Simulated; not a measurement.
# Magnetic state of GdCd from several starts

A self-consistent run ends on one state, which hangs on the start. Several orders of GdCd are therefore started and their energies compared.

Main program and level: unnamed code; PBEsol with U = 6 eV on Gd f; plane-wave spin-polarised DFT, collinear, default PAW files, self-consistent single point.

## (1) The structure

It takes space group Pm-3m (No. 221, cubic). The conventional cell has a = 3.760 Å, b = 3.760 Å, c = 3.760 Å, α = 90.00°, β = 90.00°, γ = 90.00°. Nearest to Gd lie 8 Cd at 3.26 Å. Cd has 8 Gd at 3.26 Å nearest. Farther neighbours are not listed.

## (2) Run 1 (ferro +)

A self-consistent run from these starting moments shows which magnetic state they lead to.

All moments start parallel, the simplest order.

File input.yaml:

```yaml
crystal:
  lattice:
    - [3.75958674, 0.0, 0.0]
    - [0.0, 3.75958674, 0.0]
    - [0.0, 0.0, 3.75958674]
  atoms:
    - { symbol: Gd, position: [0.5, 0.5, 0.5], spin: 7.0 }
    - { symbol: Cd, position: [0.0, 0.0, 0.0] }
magnetization:
  spin_polarized: true
kpoints:
  mp_grid: { grid: [10, 10, 10] }
hamiltonian:
  xc: pbesol
  hubbard: { sites: [{ species: Gd, l: f, u_eff: 6.0 }] }
scf:
  occupations: { method: fermi_dirac, width: 0.1 }
  lower_state_search: "off"
checkpoint:
  write: ground.run
  compress: false
  write_wavefunctions: false
  write_every: 100000
```

On the command line:

```
dft run input.yaml --threads 2 --pin off --max-ram 5120MiB --backend cpu --events-out ev --progress --plain --runs-dir out
```

Numbers of over 12 decimals in the logs are rounded to 6 here.

Output:

```text
Gd: projections on atomic orbitals take those of the free atom [Kr 4d10] 4f7 5s2 5p6 5d1 6s2, of charge +0.00 (hamiltonian.pseudopotentials.projection_atoms); the dataset's partial waves leave at most 2.5e-4 of an orbital's norm unspanned inside its sphere
Cd: projections on atomic orbitals take those of the free atom [Ar 3d10] 4s2 4p6 4d10 5s2, of charge +0.00 (hamiltonian.pseudopotentials.projection_atoms); the dataset's partial waves leave at most 1.3e-5 of an orbital's norm unspanned inside its sphere
Engine: dft, aarch64-unknown-linux-gnu
Pseudopotentials: kind: paw
Pseudopotential: Gd, paw, valence charge 18, recommended cutoff 420 eV (normal), Gd.paw
Pseudopotential: Cd, paw, valence charge 20, recommended cutoff 420 eV (normal), Cd.paw
Functional definition: PBEsol
  exchange = pbesol_x
  correlation = pbesol_c
Crystal: 2 atoms, lattice volume = 53.140 Å³
Basis set: ecut = 420 eV, 1021 PW (Γ)
Bands: 27, of which v1, the nominal top of the filled ones, is band 19 counted from 1 (18 counted from 0)
Symmetry: 48 space group operations
Space group: Pm-3m (ITA 221), of the structure as read, at distance tolerance 3.8e-5 Å
Magnetic group: BNS 221.92 (UNI 1594), of the structure as read, at distance tolerance 3.8e-5 Å
k-points: 56 of 1000
Non-local potential: Gd, projectors of the file, l = 0: 3, l = 1: 2, l = 2: 2, l = 3: 3
Non-local potential: Cd, projectors of the file, l = 0: 3, l = 1: 2, l = 2: 2, l = 3: 1
PAW form: soft (Blöchl's): semilocal exchange-correlation on the pseudo side does not see the compensation charge
PAW frozen core: Gd, regenerated for the run's functional, and the local potential with it (the file was generated under x = pbe(κ = 0.804, μ = 0.219515), c = pbe(β = 0.066725))
PAW frozen core: Cd, regenerated for the run's functional, and the local potential with it (the file was generated under x = pbe(κ = 0.804, μ = 0.219515), c = pbe(β = 0.066725))
PAW one-centre angular grid: Gd, 590 points (default); XC on 64 Gauss nodes
PAW one-centre angular grid: Cd, 590 points (default); XC on 64 Gauss nodes
Initial density: superposition of atomic densities (chi_scale 0.1, normalization cell)
Starting moments: Σ|m| = 7 μB on 1 of 2 sites
Initial wavefunctions: pseudopotential atomic-orbital guess
Functional: x = pbesol(κ = 0.804, μ = 0.123457), c = pbesol(β = 0.046)
SCF iter   1: F=—  HF=-17410.354736 eV  |F-HF|=—  |Δ(HF+E_count)|=         —  Δρ=2.37e-1 (↑1.91e-1 ↓2.37e-1)  dr2=1.75e0  dr2_m=2.21e1  M=7.999 μB ∫|m|=8.009 μB  β_m=1.00  ethr=3.10e-3  ⟨swp⟩=4.9  Hψ=10433  notcnv=0
preconditioner: auto → Kerker (q_TF=auto, 2.580 Å⁻¹)  [metal: Δε(μ)=0.005 eV  Ē_g=12.074 eV  σ=0.100 eV  W_gap=0.01  n_scr=18 (ndim 8)  ℏωp=27.0 eV  f_vac=0.000  D(μ)=0.89/eV (n_scr^D=6)]
spin=Collinear: Kerker preconditioning applied to the charge; magnetization (m = ρ↑ − ρ↓) channel mixes plain (no charge-response kernel on spin).
SCF iter   2: F=—  HF=-17406.354656 eV  |F-HF|=—  |Δ(HF+E_count)|=    4.00e0  Δρ=3.26e-2 (↑1.17e-2 ↓3.26e-2)  dr2=7.24e-1  dr2_m=1.23e-1  M=7.852 μB ∫|m|=7.859 μB  β_m=0.30  ethr=3.10e-3  ⟨swp⟩=2.4  Hψ=6590  notcnv=0  defer=94
SCF iter   3: F=—  HF=-17409.761154 eV  |F-HF|=—  |Δ(HF+E_count)|=    3.41e0  Δρ=1.64e-2 (↑1.45e-2 ↓1.64e-2)  dr2=5.30e-2  dr2_m=1.00e-1  M=7.825 μB ∫|m|=7.830 μB  β_m=1.00  ethr=1.90e-3  ⟨swp⟩=2.4  Hψ=5733  notcnv=0  defer=94
SCF iter   4: F=—  HF=-17410.984910 eV  |F-HF|=—  |Δ(HF+E_count)|=    1.22e0  Δρ=2.64e-3 (↑2.64e-3 ↓2.02e-3)  dr2=1.24e-2  dr2_m=5.06e-4  M=7.773 μB ∫|m|=7.777 μB  β_m=0.30  ethr=1.40e-4  ⟨swp⟩=2.6  Hψ=7082  notcnv=0
SCF iter   5: F=—  HF=-17411.838443 eV  |F-HF|=—  |Δ(HF+E_count)|=   8.54e-1  Δρ=2.47e-3 (↑2.47e-3 ↓2.46e-3)  dr2=5.12e-3  dr2_m=8.65e-4  M=7.767 μB ∫|m|=7.771 μB  β_m=0.30  ethr=3.25e-5  ⟨swp⟩=2.1  Hψ=5380  notcnv=0
SCF iter   6: F=—  HF=-17412.238900 eV  |F-HF|=—  |Δ(HF+E_count)|=   4.00e-1  Δρ=2.32e-3 (↑1.68e-3 ↓2.32e-3)  dr2=2.57e-3  dr2_m=7.57e-4  M=7.763 μB ∫|m|=7.766 μB  β_m=0.30  ethr=1.35e-5  ⟨swp⟩=2.0  Hψ=5104  notcnv=0
Mixer restart at iter 6: flushing history
spin-set hold released at iteration 6 (site moments contracting): the magnetisation degrees of freedom join the quasi-Newton model from the next iteration; the mixer history was flushed
SCF iter   7: F=—  HF=-17412.438923 eV  |F-HF|=—  |Δ(HF+E_count)|=   2.00e-1  Δρ=2.27e-3 (↑1.28e-3 ↓2.27e-3)  dr2=1.96e-3  dr2_m=7.59e-4  M=7.758 μB ∫|m|=7.761 μB  β_m=0.65  ethr=6.75e-6  ⟨swp⟩=2.0  Hψ=5190  notcnv=0
SCF iter   8: F=—  HF=-17412.637398 eV  |F-HF|=—  |Δ(HF+E_count)|=   1.98e-1  Δρ=1.01e-3 (↑1.01e-3 ↓6.85e-4)  dr2=1.36e-4  dr2_m=3.40e-4  M=7.745 μB ∫|m|=7.748 μB  β_m=0.65  ethr=5.15e-6  ⟨swp⟩=2.5  Hψ=5646  notcnv=0
SCF iter   9: F=—  HF=-17412.637329 eV  |F-HF|=—  |Δ(HF+E_count)|=   6.94e-5  Δρ=3.60e-4 (↑1.95e-4 ↓3.60e-4)  dr2=2.63e-5  dr2_m=3.35e-5  M=7.746 μB ∫|m|=7.748 μB  β_m=0.69  ethr=3.58e-7  ⟨swp⟩=2.0  Hψ=5288  notcnv=0
SCF iter  10: F=—  HF=-17412.637354 eV  |F-HF|=—  |Δ(HF+E_count)|=   2.53e-5  Δρ=1.56e-4 (↑1.56e-4 ↓1.14e-4)  dr2=9.99e-6  dr2_m=7.56e-6  M=7.745 μB ∫|m|=7.748 μB  β_m=0.80  ethr=6.92e-8  ⟨swp⟩=2.0  Hψ=4713  notcnv=0
SCF iter  11: F=—  HF=-17412.637359 eV  |F-HF|=—  |Δ(HF+E_count)|=   4.98e-6  Δρ=4.24e-5 (↑4.24e-5 ↓3.47e-5)  dr2=1.61e-6  dr2_m=4.95e-7  M=7.746 μB ∫|m|=7.748 μB  β_m=0.90  ethr=2.63e-8  ⟨swp⟩=2.0  Hψ=4665  notcnv=0
SCF iter  12: F=—  HF=-17412.637360 eV  |F-HF|=—  |Δ(HF+E_count)|=   2.33e-7  Δρ=9.00e-6 (↑9.00e-6 ↓8.83e-6)  dr2=1.30e-7  dr2_m=1.24e-8  M=7.746 μB ∫|m|=7.748 μB  β_m=0.90  ethr=4.24e-9  ⟨swp⟩=2.3  Hψ=4474  notcnv=0
SCF iter  13: F=-17412.637360 eV  HF=-17412.637360 eV  |F-HF|=6.60e-9  |Δ(HF+E_count)|=   1.34e-8  Δρ=2.77e-6 (↑2.24e-6 ↓2.77e-6)  dr2=8.71e-9  dr2_m=5.89e-10  M=7.746 μB ∫|m|=7.749 μB  ethr=2.63e-10  ⟨swp⟩=2.9  Hψ=6123  notcnv=0
SCF 1 converged in 13 iterations: F = -17412.637360 eV  dr2 = 8.71e-9
  greatest PAW one-centre occupation: 1.000 electrons in one spin orbital (limit 2), on the Cd atom at site 1 (counted from 0), in its partial waves of l = 0
SCF converged after 13 iterations
Magnetization: 7.7458 μB (22.8729 up, 15.1271 down)
Absolute magnetization: 7.7497 μB (∫|ρ↑−ρ↓|, with the PAW one-centre terms)
Spin contamination: 0.0126 ħ² per cell (⟨S²⟩ above its minimum at these occupations)
Per-site moments (μB) at R_I (Å): [(7.336040, 1.343058), (0.046592, 1.343058)]
Free energy (F): -17412.637360 eV
Harris-Foulkes:  -17412.637360 eV  (|F-HF|=6.60e-9)
Internal energy: -17412.592748 eV  (E = F + TS)
E sigma→0 (E₀):  -17412.615054 eV
Entropy (-TS):   -0.044612 eV (-22.306 meV/atom)
Fermi energy:    13.411198 eV
--- Per-component energies (eV) ---
  E_band       = -450.424014
  E_kinetic    = 909.577136
  E_local      = -5134.594800  (includes V_loc(G=0)·N_el)
  E_nonlocal   = 321.946651
  E_hartree    = 2293.960494
  E_xc         = -408.481758
  E_vxc        = -475.220524  (∫ρ·V_xc dr)
  E_hubbard    = 0.037578  (on-site DFT+U / exact-exchange correction)
  E_vhub       = -20.948314  (the Hubbard potential's part of the band-sum identity)
  E_paw        = -10356.382526  (= ΣΔE_a)
  E_vpaw       = -639.109968  (= ΣTr[D̂ρ^β])
  E_aug_tail   = 0.000013  (compensation charges beyond the density's cutoff)
  E_ewald      = -5039.658665
  E_core_change = 1.003131  (= ΣΔE_core)
  E_smearing   = -0.044612  (= −TS)
  E_closure    = 0.000000  (closes the sum)
  Σ components = -17412.637360   (vs F -17412.637360, Δ=0.00e0)
Occupation matrices written to <dir>
```

Wall time 5.5 s (2 threads of Arm Neoverse V2, shared host); peak memory 0.43 GiB.

Reading the cycles: dr2 is the Hartree energy of the density residual (eV), the measure of convergence; HF is the Harris–Foulkes estimate of the energy, which meets the free energy F at convergence.

Site moment by atom:

```tsv
atom	site moment (μB)
Gd1	7.34
Cd2	0.05
```

The run ends ferromagnetic, with moments up to 7.34 μB.

## (3) Run 2 (antiferro q=(0,1/2,1/2) +−)

Wavevectors q are in fractions of the reciprocal vectors of the first cell as typed.

Opposed moments come next; the k mesh has the same density, so that energies compare.

The cell is doubled to 4 atoms to hold this order.

input.yaml, the sections that differ from step 2:

```yaml
crystal:
  lattice:
    - [3.75958674, 0.0, 0.0]
    - [0.0, 7.51917348, 0.0]
    - [0.0, 3.75958674, 3.75958674]
  atoms:
    - { symbol: Gd, position: [0.5, 0.0, 0.5], spin: 7.0 }
    - { symbol: Gd, position: [0.5, 0.5, 0.5], spin: -7.0 }
    - { symbol: Cd, position: [0.0, 0.0, 0.0] }
    - { symbol: Cd, position: [0.0, 0.5, 0.0] }
kpoints:
  mp_grid: { grid: [10, 5, 10] }
# magnetization, hamiltonian, scf, checkpoint: as in step 2
```

Output:

```text
[...]
Crystal: 4 atoms, lattice volume = 106.280 Å³
Basis set: ecut = 420 eV, 2045 PW (Γ)
Bands: 54, of which v1, the nominal top of the filled ones, is band 38 counted from 1 (37 counted from 0)
Symmetry: 16 space group operations
[...]
k-points: 72 of 500
[...]
Starting moments: Σ|m| = 14 μB on 2 of 4 sites
Starting magnetic order: antiferromagnet; a translation exchanges its spin sublattices: spin-degenerate at every k-point
[...]
SCF iter   1: F=—  HF=-34820.700772 eV  |F-HF|=—  |Δ(HF+E_count)|=         —  Δρ=2.15e-1 (↑2.15e-1 ↓2.15e-1)  dr2=3.48e0  dr2_m=4.42e1  M=0.000 μB ∫|m|=15.717 μB  β_m=1.00  ethr=3.10e-3  ⟨swp⟩=5.1  Hψ=12508  notcnv=0  defer=41
[...]
SCF iter  21: F=-34825.176683 eV  HF=-34825.176683 eV  |F-HF|=1.78e-9  |Δ(HF+E_count)|=   2.26e-8  Δρ=6.84e-7 (↑6.84e-7 ↓6.84e-7)  dr2=3.78e-9  dr2_m=4.30e-11  M=0.000 μB ∫|m|=15.142 μB  ethr=1.03e-10  ⟨swp⟩=1.0  Hψ=10128  notcnv=0
SCF 1 converged in 21 iterations: F = -34825.176683 eV  dr2 = 3.78e-9
[...]
SCF converged after 21 iterations
an eigenvalue changed by more than its tolerance at an iteration that met the thresholds in force, so the SCF went on 1 time: the last check found none over its tolerance
Magnetization: 0.0000 μB (38.0000 up, 38.0000 down)
Absolute magnetization: 15.1495 μB (∫|ρ↑−ρ↓|, with the PAW one-centre terms)
[...]
Per-site moments (μB) at R_I (Å): [(7.269609, 1.343058), (-7.269609, 1.343058), (1.9636293251161976e-16, 1.343058), (-1.9740165869544606e-16, 1.343058)]
Free energy (F): -34825.176683 eV
[...]
Internal energy: -34825.015415 eV  (E = F + TS)
E sigma→0 (E₀):  -34825.096049 eV
Entropy (-TS):   -0.161268 eV (-40.317 meV/atom)
Fermi energy:    13.469001 eV
[...]
Occupation matrices written to <dir>
```

Run time: 29 s. Hardware: 2 threads; peak memory 0.87 GiB.

Site moment by atom:

```tsv
atom	site moment (μB)
Gd1	7.27
Gd2	-7.27
Cd3	0.00
Cd4	0.00
```

The run ends antiferromagnetic, with moments up to 7.27 μB, 24.5 meV an atom above the first run in free energy.

## (4) Run 3 (antiferro q=(1/2,1/2,1/2) +−)

A self-consistent run from these starting moments shows which magnetic state they lead to.

This order needs a doubled cell of 4 atoms.

This run holds the same structure in another cell (a 3.760 → 7.519 Å, b 7.519 → 5.317 Å, α 45.0 → 60.0°, β 90.0 → 45.0°, γ 90.0 → 45.0°).

input.yaml, the sections that differ from step 3:

```yaml
crystal:
  lattice:
    - [7.51917348, 0.0, 0.0]
    - [3.75958674, 3.75958674, 0.0]
    - [3.75958674, 0.0, 3.75958674]
  atoms:
    - { symbol: Gd, position: [0.75, 0.5, 0.5], spin: 7.0 }
    - { symbol: Gd, position: [0.25, 0.5, 0.5], spin: -7.0 }
    - { symbol: Cd, position: [0.0, 0.0, 0.0] }
    - { symbol: Cd, position: [0.5, 0.0, 0.0] }
kpoints:
  mp_grid: { grid: [5, 10, 10] }
# magnetization, hamiltonian, scf, checkpoint: as in step 3
```

Output:

```text
[...]
Crystal: 4 atoms, lattice volume = 106.280 Å³
Basis set: ecut = 420 eV, 2085 PW (Γ)
Bands: 54, of which v1, the nominal top of the filled ones, is band 38 counted from 1 (37 counted from 0)
Symmetry: 48 space group operations
[...]
k-points: 28 of 500
[...]
Starting moments: Σ|m| = 14 μB on 2 of 4 sites
[...]
Per-site moments (μB) at R_I (Å): [(7.182649, 1.343058), (-7.182649, 1.343058), (-7.238401003855898e-16, 1.343058), (8.131871268021854e-16, 1.343058)]
Free energy (F): -34825.126961 eV
[...]
Internal energy: -34824.968033 eV  (E = F + TS)
E sigma→0 (E₀):  -34825.047497 eV
Entropy (-TS):   -0.158928 eV (-39.732 meV/atom)
Fermi energy:    13.474582 eV
[...]
Occupation matrices written to <dir>
[key lines of the parts left out:]
SCF converged after 16 iterations
Magnetization: 0.0000 μB (38.0000 up, 38.0000 down)
```

Wall time 7.9 s (2 threads); peak memory 0.59 GiB.

Site moment by atom:

```tsv
atom	site moment (μB)
Gd1	7.18
Gd2	-7.18
Cd3	0.00
Cd4	0.00
```

The run ends antiferromagnetic, with moments up to 7.18 μB, 36.9 meV an atom above the first run in free energy.

## (5) Order 4, typed as antiferro q=(0,0,1/2) +−

The cell is doubled to 4 atoms to hold this order.

This run holds the same structure in another cell (a 7.519 → 3.760 Å, b 5.317 → 3.760 Å, c 5.317 → 7.519 Å, α 60.0 → 90.0°, β 45.0 → 90.0°, γ 45.0 → 90.0°).

input.yaml, the sections that differ from step 4:

```yaml
crystal:
  lattice:
    - [3.75958674, 0.0, 0.0]
    - [0.0, 3.75958674, 0.0]
    - [0.0, 0.0, 7.51917348]
  atoms:
    - { symbol: Gd, position: [0.5, 0.5, 0.25], spin: 7.0 }
    - { symbol: Gd, position: [0.5, 0.5, 0.75], spin: -7.0 }
    - { symbol: Cd, position: [0.0, 0.0, 0.0] }
    - { symbol: Cd, position: [0.0, 0.0, 0.5] }
kpoints:
  mp_grid: { grid: [10, 10, 5] }
# magnetization, hamiltonian, scf, checkpoint: as in step 4
```

Output:

```text
[...]
Crystal: 4 atoms, lattice volume = 106.280 Å³
Basis set: ecut = 420 eV, 2065 PW (Γ)
Bands: 54, of which v1, the nominal top of the filled ones, is band 38 counted from 1 (37 counted from 0)
Symmetry: 16 space group operations
[...]
k-points: 63 of 500
[...]
Starting moments: Σ|m| = 14 μB on 2 of 4 sites
[...]
Per-site moments (μB) at R_I (Å): [(7.276863, 1.343058), (-7.276863, 1.343058), (4.297303974277774e-16, 1.343058), (-5.030561047073106e-16, 1.343058)]
Free energy (F): -34825.203617 eV
[...]
Internal energy: -34825.062762 eV  (E = F + TS)
E sigma→0 (E₀):  -34825.133190 eV
Entropy (-TS):   -0.140855 eV (-35.214 meV/atom)
Fermi energy:    13.438576 eV
[...]
Occupation matrices written to <dir>
[key lines of the parts left out:]
SCF converged after 20 iterations
Magnetization: 0.0000 μB (38.0000 up, 38.0000 down)
```

It took 20 s on 2 threads; peak memory 0.81 GiB.

The run ends antiferromagnetic, with moments up to 7.28 μB, 17.8 meV an atom above the first run in free energy.

## (6) The states side by side

Lowest of the starts tried; no proof of the ground state. Ranking, by row:

```tsv
typed order	final state	order kept	energy over the lowest (meV an atom)	energy (meV a magnetic atom)	largest moment (μB)	net moment (μB a cell)	atoms
ferro +	ferromagnetic	yes	0	0	7.336	7.746	2
antiferro q=(0,0,1/2) +-	antiferromagnetic	yes	17.78	35.55	7.277	0	4
antiferro q=(0,1/2,1/2) +-	antiferromagnetic	yes	24.51	49.02	7.27	0	4
antiferro q=(1/2,1/2,1/2) +-	antiferromagnetic	yes	36.94	73.88	7.183	0	4
```

## (7) Check by the couplings

Couplings from a run on the lowest state (constrained moments), the nearest shells, then any above a tenth of the largest J:

```tsv
pair	distance (Å)	mean J (meV)	range within the shell (meV)
Gd–Gd	3.76	2.80	0
Gd–Gd	5.32	-0.258	0
Gd–Gd	6.51	0.357	0
Gd–Gd	7.52	0.0873	0
Gd–Gd	8.41	0.119	0
Gd–Gd	9.21	0.0607	0
Gd–Gd	10.63	0.168	0
```

With E = −Σ J e·e over ordered pairs, summed pair by pair out to 11.28 Å, the orders cost (meV a magnetic atom):

```tsv
typed order	self-consistent	from the couplings
ferro +	0.0	0.0
antiferro q=(0,0,1/2) +-	35.6	16.6
antiferro q=(0,1/2,1/2) +-	49.0	24.0
antiferro q=(1/2,1/2,1/2) +-	73.9	44.9
```

## (8) What came out

```yaml
lowest_state_found: ferromagnetic (typed ferro +)
largest_site_moment_in_that_state: 7.34 μB
net_moment_a_cell_in_that_state: 7.75 μB
next_state: antiferromagnetic, 35.6 meV a magnetic atom higher
```

In words: Of the runs that finished, the ferromagnetic state from the start «ferro +» lies lowest, with moments up to 7.34 μB, 36 meV a magnetic atom below the next, an antiferromagnetic state. The moments on Gd change by no more than 3 % between the orders, so they keep their size. The couplings rank the orders as the self-consistent runs do; the largest miss is 28.9 meV, on an order at 73.9 meV. These are free energies at a smearing of 0.1 eV; extrapolated to zero width the step to the next state is 48.5 meV a magnetic atom.

Caveats: Only free energies at a smearing of 0.1 eV are compared; with states at the Fermi level the differences shift at zero width. Only 4 distinct collinear end states were compared; further patterns, canted and longer-period orders are not in the ranking. The cell is a computed entry of a database, at its computed volume; whether it is the phase that this substance takes at low temperature was not checked, so the results belong to this structure alone. The program's own search for lower states was off in the run that this rests on. The 4f shell is half filled, so it carries no orbital moment to first order.

[Logs and program files are shortened in this print: banners, set-up blocks, solver, clock and traceback lines can be left out without a mark of their own.]

[Logs are printed without paths, hosts, clocks, repeated set-up lines and the standing remarks that a program may print on its own settings, such as how far it seeks lower states.]

[Hosts, paths, dates, database ids (printed as entryN), source tags and the programs' standing remarks are cut or masked in the printed files.]

[Where a cell is said to come from a database of computed structures, the database is the Materials Project.]
